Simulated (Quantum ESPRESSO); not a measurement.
# CrTe4Au with and without spin polarisation, part 2 of 2

Does CrTe4Au keep a moment from a parallel start?

Quantum ESPRESSO 7.5; PBE; plane waves with GBRV 1.5 PBE potentials, no spin-orbit coupling.

So far, absolute magnetization (μB): step 2 (start 1: ferro +) 3.7; step 5 (Kohn–Sham states 40) 3.7.

## Step 6: Another way to count moments

Level of this step: PBE; plane waves with GBRV 1.5 PBE potentials, no spin-orbit coupling, projections on orthogonalised atomic orbitals (Quantum ESPRESSO).

projwfc.x projects the saved states on orthogonalised atomic orbitals of the pseudopotential files.

What it wrote:

```text
[banner, memory and clock lines left out]
Program PROJWFC v.7.5 starts

     [... lines left out ...]
     IMPORTANT: XC functional enforced from input :
     Exchange-correlation= PBE
                           (   1   4   3   4   0   0   0)
     Any further DFT definition will be discarded
     Please, verify this is what you really want

     G-vector sticks info

     negative rho (up, down):  0.000E+00 3.012E-03

     Gaussian broadening (read from input): ngauss,degauss=   0    0.010000

     Calling projwave ....

  Problem Sizes
  natomwfc =           35
  nbnd     =           40
  nkstot   =           36
  npwx     =         4976
  nkb      =           95

     Atomic states used for projection
     (read from pseudopotential files):

     state #   1: atom   1 (Cr ), wfc  1 (l=0 m= 1)
     state #   2: atom   1 (Cr ), wfc  2 (l=1 m= 1)
     state #   3: atom   1 (Cr ), wfc  2 (l=1 m= 2)
     state #   4: atom   1 (Cr ), wfc  2 (l=1 m= 3)
     state #   5: atom   1 (Cr ), wfc  3 (l=0 m= 1)
     state #   6: atom   1 (Cr ), wfc  4 (l=2 m= 1)
     state #   7: atom   1 (Cr ), wfc  4 (l=2 m= 2)
     state #   8: atom   1 (Cr ), wfc  4 (l=2 m= 3)
     state #   9: atom   1 (Cr ), wfc  4 (l=2 m= 4)
     state #  10: atom   1 (Cr ), wfc  4 (l=2 m= 5)
     state #  11: atom   2 (Te ), wfc  1 (l=0 m= 1)
     state #  12: atom   2 (Te ), wfc  2 (l=1 m= 1)
     state #  13: atom   2 (Te ), wfc  2 (l=1 m= 2)
     state #  14: atom   2 (Te ), wfc  2 (l=1 m= 3)
     state #  15: atom   3 (Te ), wfc  1 (l=0 m= 1)
     state #  16: atom   3 (Te ), wfc  2 (l=1 m= 1)
     state #  17: atom   3 (Te ), wfc  2 (l=1 m= 2)
     state #  18: atom   3 (Te ), wfc  2 (l=1 m= 3)
     state #  19: atom   4 (Te ), wfc  1 (l=0 m= 1)
     state #  20: atom   4 (Te ), wfc  2 (l=1 m= 1)
     state #  21: atom   4 (Te ), wfc  2 (l=1 m= 2)
     state #  22: atom   4 (Te ), wfc  2 (l=1 m= 3)
     state #  23: atom   5 (Te ), wfc  1 (l=0 m= 1)
     state #  24: atom   5 (Te ), wfc  2 (l=1 m= 1)
     state #  25: atom   5 (Te ), wfc  2 (l=1 m= 2)
     state #  26: atom   5 (Te ), wfc  2 (l=1 m= 3)
     state #  27: atom   6 (Au ), wfc  1 (l=2 m= 1)
     state #  28: atom   6 (Au ), wfc  1 (l=2 m= 2)
     state #  29: atom   6 (Au ), wfc  1 (l=2 m= 3)
     state #  30: atom   6 (Au ), wfc  1 (l=2 m= 4)
     state #  31: atom   6 (Au ), wfc  1 (l=2 m= 5)
     state #  32: atom   6 (Au ), wfc  2 (l=0 m= 1)
     state #  33: atom   6 (Au ), wfc  3 (l=1 m= 1)
     state #  34: atom   6 (Au ), wfc  3 (l=1 m= 2)
     state #  35: atom   6 (Au ), wfc  3 (l=1 m= 3)

 [... projections of the bands left out ...]

Lowdin Charges:

     Atom #   1: total charge =  13.1204, s =  2.5524, p =  5.9975, d =  4.5706,
                 spin up      =   8.1945, s =  1.3063,
                 spin up      =   8.1945, p =  2.9990, pz=  0.9997, px=  0.9997, py=  0.9997,
                 spin up      =   8.1945, d =  3.8892, dz2=  0.7071, dxz=  0.7838, dyz=  0.8749, dx2-y2=  0.9353, dxy=  0.5880,
                 spin down    =   4.9259, s =  1.2461,
                 spin down    =   4.9259, p =  2.9985, pz=  0.9995, px=  0.9995, py=  0.9995,
                 spin down    =   4.9259, d =  0.6814, dz2=  0.1796, dxz=  0.1356, dyz=  0.0772, dx2-y2=  0.0518, dxy=  0.2372,
                 polarization =   3.2685, s =  0.0602, p =  0.0006, d =  3.2078,
     Atom #   2: total charge =   5.7667, s =  1.6879, p =  4.0788, d =  0.0000,
                 spin up      =   2.8452, s =  0.8437,
                 spin up      =   2.8452, p =  2.0015, pz=  0.6664, px=  0.6957, py=  0.6393,
                 spin up      =   2.8452, d =  0.0000, dz2=  0.0000, dxz=  0.0000, dyz=  0.0000, dx2-y2=  0.0000, dxy=  0.0000,
                 spin down    =   2.9215, s =  0.8442,
                 spin down    =   2.9215, p =  2.0774, pz=  0.7216, px=  0.7271, py=  0.6286,
                 spin down    =   2.9215, d =  0.0000, dz2=  0.0000, dxz=  0.0000, dyz=  0.0000, dx2-y2=  0.0000, dxy=  0.0000,
                 polarization =  -0.0763, s = -0.0004, p = -0.0759, d =  0.0000,
     Atom #   3: total charge =   6.0658, s =  1.8467, p =  4.2191, d =  0.0000,
                 spin up      =   2.9564, s =  0.9236,
                 spin up      =   2.9564, p =  2.0328, pz=  0.6757, px=  0.6218, py=  0.7353,
                 spin up      =   2.9564, d =  0.0000, dz2=  0.0000, dxz=  0.0000, dyz=  0.0000, dx2-y2=  0.0000, dxy=  0.0000,
                 spin down    =   3.1094, s =  0.9231,
                 spin down    =   3.1094, p =  2.1863, pz=  0.7071, px=  0.6583, py=  0.8210,
                 spin down    =   3.1094, d =  0.0000, dz2=  0.0000, dxz=  0.0000, dyz=  0.0000, dx2-y2=  0.0000, dxy=  0.0000,
                 polarization =  -0.1530, s =  0.0005, p = -0.1535, d =  0.0000,
     Atom #   4: total charge =   5.7667, s =  1.6879, p =  4.0788, d =  0.0000,
                 spin up      =   2.8452, s =  0.8437,
                 spin up      =   2.8452, p =  2.0015, pz=  0.6664, px=  0.6957, py=  0.6393,
                 spin up      =   2.8452, d =  0.0000, dz2=  0.0000, dxz=  0.0000, dyz=  0.0000, dx2-y2=  0.0000, dxy=  0.0000,
                 spin down    =   2.9215, s =  0.8442,
                 spin down    =   2.9215, p =  2.0774, pz=  0.7216, px=  0.7271, py=  0.6286,
                 spin down    =   2.9215, d =  0.0000, dz2=  0.0000, dxz=  0.0000, dyz=  0.0000, dx2-y2=  0.0000, dxy=  0.0000,
                 polarization =  -0.0763, s = -0.0004, p = -0.0759, d =  0.0000,
     Atom #   5: total charge =   6.0658, s =  1.8467, p =  4.2191, d =  0.0000,
                 spin up      =   2.9564, s =  0.9236,
                 spin up      =   2.9564, p =  2.0328, pz=  0.6757, px=  0.6218, py=  0.7353,
                 spin up      =   2.9564, d =  0.0000, dz2=  0.0000, dxz=  0.0000, dyz=  0.0000, dx2-y2=  0.0000, dxy=  0.0000,
                 spin down    =   3.1094, s =  0.9231,
                 spin down    =   3.1094, p =  2.1863, pz=  0.7071, px=  0.6583, py=  0.8210,
                 spin down    =   3.1094, d =  0.0000, dz2=  0.0000, dxz=  0.0000, dyz=  0.0000, dx2-y2=  0.0000, dxy=  0.0000,
                 polarization =  -0.1530, s =  0.0005, p = -0.1535, d =  0.0000,
     Atom #   6: total charge =  11.8609, s =  0.9172, p =  1.3493, d =  9.5944,
                 spin up      =   5.9374, s =  0.4654,
                 spin up      =   5.9374, p =  0.6740, pz=  0.2412, px=  0.1979, py=  0.2349,
                 spin up      =   5.9374, d =  4.7979, dz2=  0.9859, dxz=  0.9756, dyz=  0.9205, dx2-y2=  0.9843, dxy=  0.9316,
                 spin down    =   5.9235, s =  0.4518,
                 spin down    =   5.9235, p =  0.6753, pz=  0.2397, px=  0.2033, py=  0.2323,
                 spin down    =   5.9235, d =  4.7965, dz2=  0.9874, dxz=  0.9748, dyz=  0.9198, dx2-y2=  0.9838, dxy=  0.9307,
                 polarization =   0.0138, s =  0.0137, p = -0.0013, d =  0.0015,
     Spilling Parameter:   0.0072
```

Wall time 4.2 s (2 MPI ranks of Arm Neoverse N1, shared host); peak memory 0.31 GiB; 8.8 s of CPU time.

```
atom  moment in the sphere (μB)  Löwdin moment (μB)  Löwdin charge (e)
 Cr1                      2.953               3.268             13.120
 Te2                     -0.037              -0.076              5.767
 Te3                     -0.071              -0.153              6.066
 Te4                     -0.037              -0.076              5.767
 Te5                     -0.071              -0.153              6.066
 Au6                      0.009               0.014             11.861
```

## Step 7: Results

- state found: ferromagnetic (from ferro +)
- largest site moment: 2.95 μB
- state without moments: 983 meV a seeded atom higher

**Reading.** The largest moment reads 2.95 μB in the sphere and 3.27 μB by Löwdin projection; a site moment hangs on how space is shared out. No opposed start was run, so this says nothing of the order that the crystal takes. Energies are free energies at an electronic temperature of 1580 K, which lowers moments and differences where the moments are itinerant.

[Logs and program files are shortened in this print: banners, set-up blocks, solver, clock and traceback lines can be left out without a mark of their own.]

[Logs are printed without paths, hosts, clocks, repeated set-up lines and the standing remarks that a program may print on its own settings, such as how far it seeks lower states.]

[Hosts, paths, dates, database ids (printed as entryN), source tags and the programs' standing remarks are cut or masked in the printed files.]

[Where a cell is said to come from a database of computed structures, the database is the Materials Project.]
